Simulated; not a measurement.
## Charge state −1 of V_N in GaN (P6_3mc)

Aim: the structure, spin and electronic states of V_N in GaN (P6_3mc) with charge −1. The model is a cell of 72 host atoms with 1 N taken out.

Calculated with an electronic-structure code; plane-wave PAW DFT, r2SCAN and HSE06; relaxation and single points of a defect supercell at fixed charge in a uniform background.

### 1. Set-up

The cell holds 71 atoms: 36 Ga and 35 N. Its edges and angles: a = 9.550 Å, b = 9.550 Å, c = 10.368 Å, α = 90.0°, β = 90.0°, γ = 120.0°. It derives from GaN (space group P6_3mc). Nearest the centre at fractional (0.556, 0.444, 0.438): Ga57 at 1.95 Å, Ga26 at 1.95 Å, Ga34 at 1.95 Å, Ga33 at 1.95 Å, N59 at 3.18 Å, N28 at 3.18 Å, N35 at 3.18 Å, N32 at 3.18 Å. The cell carries charge −1.

As a file:

```xyz
71
Lattice="9.5498 0.0000 0.0000 -4.7749 8.2704 0.0000 0.0000 0.0000 10.3677" Properties=species:S:1:pos:R:3 pbc="T T T"
Ga    1.5916    0.9189    2.5873
Ga    0.0000    1.8378    5.1792
N     1.5916    0.9189    4.5405
N     0.0000    1.8378    1.9486
Ga    1.5916    0.9189    7.7711
Ga    0.0000    1.8378   10.3630
N     1.5916    0.9189    9.7243
N     0.0000    1.8378    7.1324
Ga    0.0000    3.6757    2.5873
Ga   -1.5917    4.5947    5.1792
N     0.0000    3.6757    4.5405
N    -1.5917    4.5947    1.9486
Ga    0.0000    3.6757    7.7711
Ga   -1.5917    4.5947   10.3630
N     0.0000    3.6757    9.7243
N    -1.5917    4.5947    7.1324
Ga   -1.5917    6.4325    2.5873
Ga   -3.1833    7.3515    5.1792
N    -1.5917    6.4325    4.5405
N    -3.1833    7.3515    1.9486
Ga   -1.5917    6.4325    7.7711
Ga   -3.1833    7.3515   10.3630
N    -1.5917    6.4325    9.7243
N    -3.1833    7.3515    7.1324
Ga    4.7750    0.9189    2.5873
Ga    3.1832    1.8378    5.1792
N     4.7750    0.9189    4.5405
N     3.1832    1.8378    1.9486
Ga    4.7750    0.9189    7.7711
Ga    3.1832    1.8378   10.3630
N     4.7750    0.9189    9.7243
N     3.1832    1.8378    7.1324
Ga    3.1833    3.6757    2.5873
Ga    1.5916    4.5947    5.1792
N     1.5916    4.5947    1.9486
Ga    3.1833    3.6757    7.7711
Ga    1.5916    4.5947   10.3630
N     3.1833    3.6757    9.7243
N     1.5916    4.5947    7.1324
Ga    1.5917    6.4325    2.5873
Ga    0.0000    7.3515    5.1792
N     1.5917    6.4325    4.5405
N     0.0000    7.3515    1.9486
Ga    1.5917    6.4325    7.7711
Ga    0.0000    7.3515   10.3630
N     1.5917    6.4325    9.7243
N     0.0000    7.3515    7.1324
Ga    7.9582    0.9189    2.5873
Ga    6.3666    1.8378    5.1792
N     7.9582    0.9189    4.5405
N     6.3666    1.8378    1.9486
Ga    7.9582    0.9189    7.7711
Ga    6.3666    1.8378   10.3630
N     7.9582    0.9189    9.7243
N     6.3666    1.8378    7.1324
Ga    6.3666    3.6757    2.5873
Ga    4.7749    4.5947    5.1792
N     6.3666    3.6757    4.5405
N     4.7749    4.5947    1.9486
Ga    6.3666    3.6757    7.7711
Ga    4.7749    4.5947   10.3630
N     6.3666    3.6757    9.7243
N     4.7749    4.5947    7.1324
Ga    4.7749    6.4325    2.5873
Ga    3.1833    7.3515    5.1792
N     4.7749    6.4325    4.5405
N     3.1833    7.3515    1.9486
Ga    4.7749    6.4325    7.7711
Ga    3.1833    7.3515   10.3630
N     4.7749    6.4325    9.7243
N     3.1833    7.3515    7.1324
```

The host's dielectric constants go in as inputs: (5.83, 5.83, 6.02) for the electrons alone, (10.10, 10.10, 11.19) with the ions, computed on the host (DFPT, PBEsol).

The cell's shortest repeat is 9.5 Å.

### 2. Relaxation, r2SCAN

Random displacements of about 0.05 Å break the site symmetry at the start, so that the relaxation can reach a distorted minimum if there is one. Forces are taken at one point at (¼, ¼, ¼). The cell holds 1 electron more than the neutral one, with a uniform background that keeps it neutral on the whole.

Input file qm1.relax/input.yaml:

```yaml
crystal:
  lattice:
    - [3.18327261, 0.0, 0.0]
    - [-1.5916363, 2.75679494, 0.0]
    - [0.0, 0.0, 5.18383173]
  atoms:
    - { symbol: Ga, position: [0.666667, 0.333333, 0.499106] }
    - { symbol: Ga, position: [0.333333, 0.666667, 0.999106] }
    - { symbol: "N", position: [0.666667, 0.333333, 0.875894] }
    - { symbol: "N", position: [0.333333, 0.666667, 0.375894] }
  supercell: [3, 3, 2]
  defects: [{ vacancy: 34 }]
total_charge: -1
basis:
  ecutwfc: 500
  xc_grid: 2
hamiltonian:
  xc: r2scan
  pseudopotentials: { kind: paw, paw: { folder: soft_1 } }
kpoints:
  mp_grid: { grid: [1, 1, 1], shift: [0.25, 0.25, 0.25] }
scf:
  occupations: { method: fixed }
  max_iter: 80
output:
  forces: true
  charged_corrections:
    epsilon: [5.83, 5.83, 6.02]
    static_epsilon: [10.1, 10.1, 11.19]
    defect_position: [0.555556, 0.444444, 0.437947]
relax:
  f_tol: 0.02
  max_steps: 60
  random_displacement: { amplitude: 0.05, seed: 2137 }
checkpoint:
  write: "../qm1.relax.run"
  compress: false
  write_wavefunctions: true
  write_every: 100000
```

On the command line:

```sh
$ dft run input.yaml --threads 32 --pin off --max-ram 84787MiB --backend cuda --events-out ev --progress --plain --runs-dir out --max-vram 78GiB
```

Numbers of over 12 decimals in the logs are rounded to 6 here.

Output:

```text
[... repeated set-up lines and file paths are left out, and long positions are rounded to six places ...]
Engine: dft, aarch64-unknown-linux-gnu
Pseudopotentials: kind: paw
Pseudopotential: Ga, paw, valence charge 13, recommended cutoff 500 eV (meta_gga), soft_1/Ga.paw
Pseudopotential: N, paw, valence charge 5, recommended cutoff 500 eV (meta_gga), soft_1/N.paw
Functional definition: r2SCAN
  parameter k0 = 0.174
  parameter k1 = 0.065
  parameter a1 = 4.9479
  exchange = r2scan_x(k0 = k0, k1 = k1, a1 = a1)
  correlation = r2scan_c
[...]
Crystal: 71 atoms, lattice volume = 818.845 Å³
Basis set: ecut = 500 eV, 20899 PW (Γ), exchange–correlation on 144×144×160 points (8 copies of the dense FFT grid, shifted against one another)
Bands: 393, of which v1, the nominal top of the filled ones, is band 322 counted from 1 (321 counted from 0)
Symmetry: 1 space group operations
k-points: 1
Non-local potential: Ga, projectors of the file, l = 0: 2, l = 1: 2, l = 2: 3, l = 3: 1
Non-local potential: N, projectors of the file, l = 0: 2, l = 1: 2, l = 2: 1
PAW form: soft (Blöchl's): semilocal exchange-correlation on the pseudo side does not see the compensation charge
PAW frozen core: Ga, regenerated for the run's functional (the file was generated under x = pbe(κ = 0.804, μ = 0.219515), c = pbe(β = 0.066725))
PAW frozen core: N, regenerated for the run's functional (the file was generated under x = pbe(κ = 0.804, μ = 0.219515), c = pbe(β = 0.066725))
PAW one-centre angular grid: Ga, 590 points (default); XC on 160 Gauss nodes
PAW one-centre angular grid: N, 302 points (default); XC on 160 Gauss nodes
Initial density: superposition of atomic densities (chi_scale 0.1, normalization cell, long waves kept (reshape's long-wave potential 0.27 eV rms))
Initial wavefunctions: pseudopotential atomic-orbital guess
[...]
Functional: x = r2scan, c = r2scan; τ floored in thin density (d = 2e-4 eV/Å³)
SCF iter   1: F=—  HF=-149962.207627 eV  |Δ(HF+E_count)|=         —  Δρ=1.08e-1  dr2=8.22e1  dr2_τ=9.89e0  Hψ=1040
preconditioner: auto → Resta (q_TF=auto, 2.621 Å⁻¹)  ε∞=4.5  [insulator: Δε(μ)=0.375 eV  Ē_g=17.663 eV  n_scr=236 (ndim 8)  ℏωp=32.9 eV  f_vac=0.000  ε∞_Penn≈4.5]
SCF iter   2: F=—  HF=-149946.423593 eV  |Δ(HF+E_count)|=    1.58e1  Δρ=4.91e-2  dr2=1.18e1  dr2_τ=1.25e0  Hψ=760
[...]
SCF iter  10: F=-149947.851433 eV  HF=-149947.851437 eV  |Δ(HF+E_count)|=   5.78e-7  Δρ=1.99e-5  dr2=3.81e-6  dr2_τ=5.12e-7  Hψ=1201
SCF 1 converged in 10 iterations: F = -149947.851433 eV  dr2 = 3.81e-6
  greatest PAW one-centre occupation: 0.994 electrons in one spin orbital (limit 2), on the Ga atom at site 12 (counted from 0), in its partial waves of l = 2
relax step   1: F+E_penalty+E_count = -149947.85143345 eV  Δ(F+E_penalty+E_count) = +0.000e0 eV  max|allowed force component| = 1.814e0 eV/Å  Δτ_max = 0.0000 Å  (10 SCF iters, dr2 threshold 1.00e-5 eV, accepted)
[... the SCF cycles and remarks between the steps are left out from here to the last step ...]
relax step   2: F+E_penalty+E_count = -149949.84569568 eV  Δ(F+E_penalty+E_count) = -1.994e0 eV  max|allowed force component| = 1.148e0 eV/Å  Δτ_max = 0.1936 Å  (6 SCF iters, dr2 threshold 1.00e-4 eV, accepted)
relax step   3: F+E_penalty+E_count = -149950.48478347 eV  Δ(F+E_penalty+E_count) = -6.391e-1 eV  max|allowed force component| = 6.128e-1 eV/Å  Δτ_max = 0.1949 Å  (6 SCF iters, dr2 threshold 8.24e-5 eV, accepted)
relax step   4: F+E_penalty+E_count = -149950.66464963 eV  Δ(F+E_penalty+E_count) = -1.799e-1 eV  max|allowed force component| = 1.442e-1 eV/Å  Δτ_max = 0.0785 Å  (6 SCF iters, dr2 threshold 1.00e-4 eV, accepted)
relax step   5: F+E_penalty+E_count = -149950.67566364 eV  Δ(F+E_penalty+E_count) = -1.101e-2 eV  max|allowed force component| = 8.623e-2 eV/Å  Δτ_max = 0.0149 Å  (6 SCF iters, dr2 threshold 1.30e-6 eV, accepted)
relax step   6: F+E_penalty+E_count = -149950.67715667 eV  Δ(F+E_penalty+E_count) = -1.493e-3 eV  max|allowed force component| = 1.715e-2 eV/Å  Δτ_max = 0.0103 Å  (6 SCF iters, dr2 threshold 4.65e-7 eV, accepted)
[...]
iter 1 solved again at ethr=9.20e-12 eV; its pass at ethr=3.10e-3 eV (dr2=5.92e-8 eV) is discarded
[...]
SCF iter   2: F=-149950.677157 eV  HF=-149950.677157 eV  |Δ(HF+E_count)|=   1.40e-9  Δρ=1.58e-6  dr2=1.71e-8  dr2_τ=5.17e-10  Hψ=1206
SCF 7 converged in 2 iterations: F = -149950.677157 eV  dr2 = 1.71e-8
relax step   7: F+E_penalty+E_count = -149950.67715672 eV  Δ(F+E_penalty+E_count) = -4.267e-8 eV  max|allowed force component| = 1.715e-2 eV/Å  Δτ_max = 0.0000 Å  (2 SCF iters, accepted)
[...]
NSCF: frozen V_eff on 1 k-points
the band table was solved once a step of the walk had ended and its energy, with any forces and stress, was formed, with the checks that follow a solve (1845 applications of the Hamiltonian). They found nothing against the state; [...]
[...]
iter 1 solved again at ethr=2.75e-12 eV; its pass at ethr=3.10e-3 eV (dr2=1.77e-8 eV) is discarded
SCF iter   1: F=—  HF=-149950.677157 eV  |Δ(HF+E_count)|=         —  Δρ=1.58e-6  dr2=1.71e-8  dr2_τ=5.17e-10  Hψ=1412
[...]
SCF iter   2: F=-149950.677157 eV  HF=-149950.677157 eV  |Δ(HF+E_count)|=   9.40e-9  Δρ=1.04e-6  dr2=7.79e-9  dr2_τ=1.07e-10  Hψ=1013
SCF 8 converged in 2 iterations: F = -149950.677157 eV  dr2 = 7.79e-9
[...]
NSCF: frozen V_eff on 1 k-points
the band table was solved once a step of the walk had ended and its energy, with any forces and stress, was formed, with the checks that follow a solve (1410 applications of the Hamiltonian). They found nothing against the state; [...]
SCF converged after 2 iterations
Free energy (F): -149950.677157 eV
Harris-Foulkes:  -149950.677157 eV  (|F-HF|=5.03e-9)
Internal energy: -149950.677157 eV  (E = F + TS)
E sigma→0 (E₀):  -149950.677157 eV
Fermi energy:    11.231853 eV
--- Per-component energies (eV) ---
  E_band       = -607.325178
  E_kinetic    = 8535.081653
  E_local      = -50995.182001  (includes V_loc(G=0)·N_el)
  E_nonlocal   = -1951.379519
  E_hartree    = 32367.243497
  E_xc         = -4121.753034
  E_vxc        = -4971.884563  (∫ρ·V_xc dr)
  E_paw        = -76947.142928  (= ΣΔE_a)
  E_vpaw       = -16229.608340  (= ΣTr[D̂ρ^β])
  E_aug_tail   = 0.000860  (compensation charges beyond the density's cutoff)
  E_vtau       = 271.160492  (kinetic-family band-sum trace: ∫τ·v_τ [+ j·A + Jᵃ·Aᵃ] dr)
  E_ewald      = -56813.000565
  E_core_change = -24.545120  (= ΣΔE_core)
  E_smearing   = -0.000000  (= −TS)
  E_closure    = -0.000000  (closes the sum)
  E_deformation_potential = -17.959545  (in the stress; not in F)
  Σ components = -149950.677157   (vs F -149950.677157, Δ=0.00e0)
--- Forces (eV/Å), atoms counted from 1 ---
  atom   1  Ga    -0.00018022    -0.00424670    -0.00141763
  atom   2  Ga     0.00004205     0.00521990     0.00159867
  [... 4 atoms left out ...]
  [... 65 more lines of this table ...]
  max |Σ_I F_I| component: 5.14e-4 eV/Å
--- Charged-cell corrections in eV (Makov–Payne, q = -1.000 e, ε = [10.100, 10.100, 11.190]) ---
  F (periodic)     = -149950.677157  (uncorrected; the corrections below are reported, never added to it)
  E_corr1          = +0.209877  (monopole, q²α_M/2ε̄L, of the cell on which ε is isotropic)
  F Makov-Payne    = -149950.467280  (F + E_corr1; no measured alignment; for a localised charge, not one spread in a band: unchecked)
  no potential alignment in this run, which stands beside a crystal: run the host's input off dft write-host-input, and read the two finished runs by dft place-levels (neither reads a slab, a wire or a sheet, whose cell leaves a vacuum)
--- Band table (eV) ---
  k-point 0: bands = ["-7.2083", "-7.0142", "-6.9655", "-6.9098", "-6.7646", "-6.7011", "-6.6166", "-6.6035", "-6.5778", "-6.5233", [... rest cut ...]
--- Relaxed structure (7 steps of the walk, 7 accepted, 0 SCFs on fresh bases) ---
  F+E_penalty+E_count = -149950.67715672 eV   max|allowed force component| = 1.715e-2 eV/Å
  atoms:
    - { symbol: Ga, position: [0.217941, 0.104170, 0.247377] }
    - { symbol: Ga, position: [0.117407, 0.227864, 0.498083] }
    [... 4 atoms left out ...]
  [... 65 more lines of this table ...]
```

Run time: 6.3 s. Hardware: 1 × NVIDIA GB200 with 32 threads of Arm Neoverse V2, shared host; peak memory 1.7 GiB.

Step by step:

```
step  energy less that of the first step (eV)  largest force component (eV/Å)
   1                                   0.0000                          1.8140
   2                                  -1.9943                          1.1482
   3                                  -2.6333                          0.6128
   4                                  -2.8132                          0.1442
   5                                  -2.8242                          0.0862
   6                                  -2.8257                          0.0172
   7                                  -2.8257                          0.0172
```

The atoms that moved most (Å, from the sites as typed, ahead of the random displacement, the mean shift of all atoms taken out):

```
atom      dx      dy      dz  length
Ga26  -0.019   0.116  -0.271   0.295
Ga34   0.265   0.100   0.057   0.289
Ga57  -0.253   0.110   0.074   0.285
Ga33  -0.024  -0.235   0.134   0.271
 N28   0.001  -0.162  -0.113   0.197
 N32   0.001   0.059  -0.132   0.144
 N11   0.104   0.062   0.041   0.128
 N58  -0.101   0.063   0.040   0.125
```

The largest force component ends at 0.0172 eV/Å, within the tolerance of 0.02 eV/Å. The energy fell by 2.83 eV, counted from the randomly displaced start.

The atoms nearest to the centre after the run:

```
atom  distance (Å)
Ga26         1.758
Ga34         1.810
Ga33         1.835
Ga57         1.837
 N32         3.034
 N11         3.076
 N59         3.081
 N58         3.088
 N35         3.102
```

### 3. Single point on the relaxed structure

The relaxed structure is kept and the sampling changed to a 2×2×2 shifted mesh. This run also reports how far each state near the gap is spread.

The sampling is now a 2×2×2 shifted mesh.

Input file qm1.semi/input.yaml:

```yaml
crystal:
  checkpoint: "../qm1.relax.run"
  host: checkpoint
total_charge: -1
basis:
  ecutwfc: 500
  xc_grid: 2
hamiltonian:
  xc: r2scan
  pseudopotentials: { kind: paw, paw: { folder: soft_1 } }
kpoints:
  mp_grid: { grid: [2, 2, 2], shift: [0.5, 0.5, 0.5] }
scf:
  occupations: { method: fixed }
  max_iter: 80
output:
  forces: true
  charged_corrections:
    epsilon: [5.83, 5.83, 6.02]
    static_epsilon: [10.1, 10.1, 11.19]
    defect_position: [0.555556, 0.444444, 0.437947]
  eigenvalues: true
  eigenstates: { localisation: true }
checkpoint:
  read: "../qm1.relax.run"
  write: "../qm1.semi.run"
  compress: false
  write_wavefunctions: false
  write_every: 100000
```

Output:

```text
[...]
crystal.checkpoint: the structure is that of <dir>, a `relax` run, at its step 7: its result, under r2scan at a charge of -1 e; 71 atoms read, 0 with a starting moment; crystal.structure_sha256 for this input is
[...]
device memory: the entry about to start is reckoned to put 14.6 GiB on a device that reports 172.2 GiB free (of which the cap on the GPU budget leaves the run 78.0 GiB)
GPU FFT provider: cuFFT
GPU libraries: cuBLAS 13.8.1, cuFFT 12.4.0, cuSOLVER 12.3.2
GPU matrix products: emulated (plane waves: as basis.precision tells), large ones in fixed point in workspaces of 1.00 GiB
Crystal: 71 atoms, lattice volume = 818.845 Å³
Basis set: ecut = 500 eV, 20899 PW (Γ), exchange–correlation on 144×144×160 points (8 copies of the dense FFT grid, shifted against one another)
Bands: 393, of which v1, the nominal top of the filled ones, is band 322 counted from 1 (321 counted from 0)
Symmetry: 1 space group operations
[...]
k-points: 4 of 8 (time reversal used)
[...]
GPU buffer pool allocated for 414720 grid points (all kernels)
GPU transforms: local potential: pruned to the plane-wave sphere, on 72×72×75; band sums: pruned to the plane-wave sphere, on 72×72×80
[...]
SCF iter   8: F=-149949.107916 eV  HF=-149949.107916 eV  |Δ(HF+E_count)|=   7.85e-8  Δρ=1.59e-6  dr2=1.81e-8  dr2_τ=1.28e-9  Hψ=7421
SCF 1 converged in 8 iterations: F = -149949.107916 eV  dr2 = 1.81e-8
[...]
SCF converged after 8 iterations
Free energy (F): -149949.107916 eV
[...]
Internal energy: -149949.107916 eV  (E = F + TS)
E sigma→0 (E₀):  -149949.107916 eV
Fermi energy:    11.500335 eV
[...]
--- Forces (eV/Å), atoms counted from 1 ---
  atom   1  Ga     0.01259173     0.00226744    -0.12865008
  atom   2  Ga    -0.04404232     0.05515767     0.04933023
  [... 4 atoms left out ...]
  [... 65 more lines of this table ...]
  max |Σ_I F_I| component: 8.79e-4 eV/Å
[...]
F Makov-Payne    = n/a  (the rows are of the electrons' constant alone; dft place-levels tells what screens the charge)
[...]
--- Band table (eV) ---
[...]
```

It took 3.4 s on 1 × NVIDIA GB200 with 32 threads; peak memory 1.7 GiB.

In the SCF lines HF is the Harris–Foulkes energy and dr2 the Hartree energy of the density residual, in eV; the loop may stop once dr2 is under the threshold and the program's other checks hold. Hψ counts applications of the Hamiltonian.

Under r2SCAN at a 2×2×2 shifted mesh the largest force component on this structure is 0.14 eV/Å, so it isn't at rest in these settings.

From eigenstates.tsv, first k-point; energies on the run's zero. The participation number counts the atoms that a state is spread over, of 71; bands count from 0.

```
spin  band  energy (eV)  occupation  participation  largest share on  share
both   316        8.744        2.00           39.6               N38   0.06
both   317        8.802        2.00           42.5               N43   0.04
both   318        8.915        2.00           37.4              Ga34   0.06
both   319        8.982        2.00           48.1               N28   0.03
both   320        9.039        2.00           45.9                N3   0.04
both   321       11.226        2.00           11.9              Ga57   0.15
both   322       12.803        0.00           15.5              Ga34   0.15
both   323       12.957        0.00           15.4              Ga26   0.16
both   324       13.446        0.00           66.6              Ga57   0.03
both   325       14.133        0.00           62.0              Ga14   0.03
both   326       14.242        0.00           60.7              Ga34   0.04
```

Under r2SCAN at the first k-point of a 2×2×2 shifted mesh, the highest filled state is spread over 12 of 71 atoms, and the lowest empty one, 1.58 eV above it, is spread over 15 of 71 atoms.

(Part 1 of 2 ends here.)

[Logs are printed without paths, hosts, clocks, repeated set-up lines and the standing remarks that a program may print on its own settings, such as how far it seeks lower states.]

[Hosts, paths, dates, database ids (printed as entryN), source tags and the programs' standing remarks are cut or masked in the printed files.]

[A defect's name tells the site on which it was built; relaxed atoms can leave that site.]

[For some hosts the program warned that the k-mesh of the response run may be too coarse for force constants and the static dielectric constant; such warnings are not shown here.]
